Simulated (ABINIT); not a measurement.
## CsH: vibrational entropy S against temperature, fitted and tested on a withheld row

The database entry behind the starting cell differs from later determinations by our own check (0.1 to 0.3 % short, probably kX units), so it need not match the best structure at ambient conditions.

System: CsH, 1 Cs and 1 H in the cell, space group Fm-3m. Cell as run: a = 4.310, b = 4.310, c = 4.310 Å, angles 60.0, 60.0, 60.0°, 2 atoms. From the study “Phonons of CsH (Fm-3m) against volume”.

Method: DFT LDA, scalar-relativistic, plane waves, PseudoDojo norm-conserving pseudopotentials (ABINIT 10.8.3). Settings shared by all rows: cutoff 31 Ha, 6×6×6 k-mesh, nonlocal form Legendre, fixed occupations, 2×2×2 q-mesh, DOS mesh 13×13×13. These are harmonic frequencies at zero temperature: anharmonic shifts and linewidths and thermal expansion are left out. Spin-orbit coupling is left out, which can matter for the heavy elements here. The q mesh stands for a supercell only 8.6 Å across, so branches between the solved wavevectors are rough.

Harmonic thermodynamic functions per atom, summed over the density of states scaled to three modes an atom; melting is ignored.

The table, with one value held back:

```csv
temperature (K),vibrational entropy S (J/mol-atom/K)
0,0.00
50,10.95
100,19.03
200,28.63
300,?
400,41.71
500,46.61
600,50.77
700,54.38
800,57.55
900,60.38
1000,62.92
```

Q: What vibrational entropy S should the row at temperature = 300 K hold? Fit a suitable law to the other rows.

**Law.** At high temperature the harmonic entropy is S = 3R [ln(T/θ₀) + 1] + b/T², with kθ₀ the geometric mean of ħω, so S − 3R ln T is a straight line in 1/T² (3R = 24.943 J/(mol K), T in K). Only rows from 300 K up are used. In symbols, S − 3R ln T = c0 + c1 (10⁴/T²), with vibrational entropy S in J/mol-atom/K.

**Fit.** Least squares on 7 rows: the means are 0.026951 for 10⁴/T² and -108.832 for S − 3R ln T; the sums about the means are Sxx = 0.00210642 and Sxy = 0.0659228. So c1 = Sxy/Sxx = 31.2961 and c0 = -108.832 − c1 × 0.026951 = -109.675.

```csv
temperature (K),10⁴/T²,S − 3R ln T,computed,fit,computed − fit
400,0.0625,-107.7375,41.71,41.729,-0.019
500,0.04,-108.4035,46.61,46.590,0.020
600,0.027778,-108.7912,50.77,50.756,0.014
700,0.020408,-109.0262,54.38,54.370,0.010
800,0.015625,-109.1869,57.55,57.551,-0.001
900,0.012346,-109.2949,60.38,60.386,-0.006
1000,0.01,-109.3829,62.92,62.941,-0.021
```

The intercept is 3R (1 − ln θ₀), so θ₀ = exp(1 − c0/3R) = 221 K, or 153 cm⁻¹.

**Prediction.** At temperature = 300 K, 10⁴/T² = 0.11111, the fit gives S − 3R ln T = -106.1977, so the law predicts 36.074 J/mol-atom/K. The computed value is 35.84 J/mol-atom/K, 0.234 below the prediction (0.6 % of it). The row lies beyond the fitted rows, so this is an extrapolation.

So the prediction fails: the law follows the fitted rows but not this one.

Wall times in the study that this comes from, which may hold more runs than are used here (ABINIT, LDA, CsH, 2 atoms, k-mesh 6×6×6, cutoff 31 Ha), on shared hosts:

| run | q-mesh | hardware | wall time |
| --- | --- | --- | --- |
| single point | – | 4 MPI ranks of Arm Neoverse V1 | 6.5 s |
| phonons by linear response | 2×2×2 | 4 MPI ranks of Arm Neoverse V1 | 3.4 min |
| phonon density of states | 2×2×2 | 1 thread of Arm Neoverse V1 | 1.6 s |

Each time is that of one step. Some steps read the files of earlier runs, which need not all be listed here.

[Host names and launcher messages were left out of these logs when they were recorded.]

[Logs are printed without paths, hosts, clocks, repeated set-up lines and the standing remarks that a program may print on its own settings, such as how far it seeks lower states.]

[Hosts, paths, dates, database ids (printed as entryN), source tags and the programs' standing remarks are cut or masked in the printed files.]
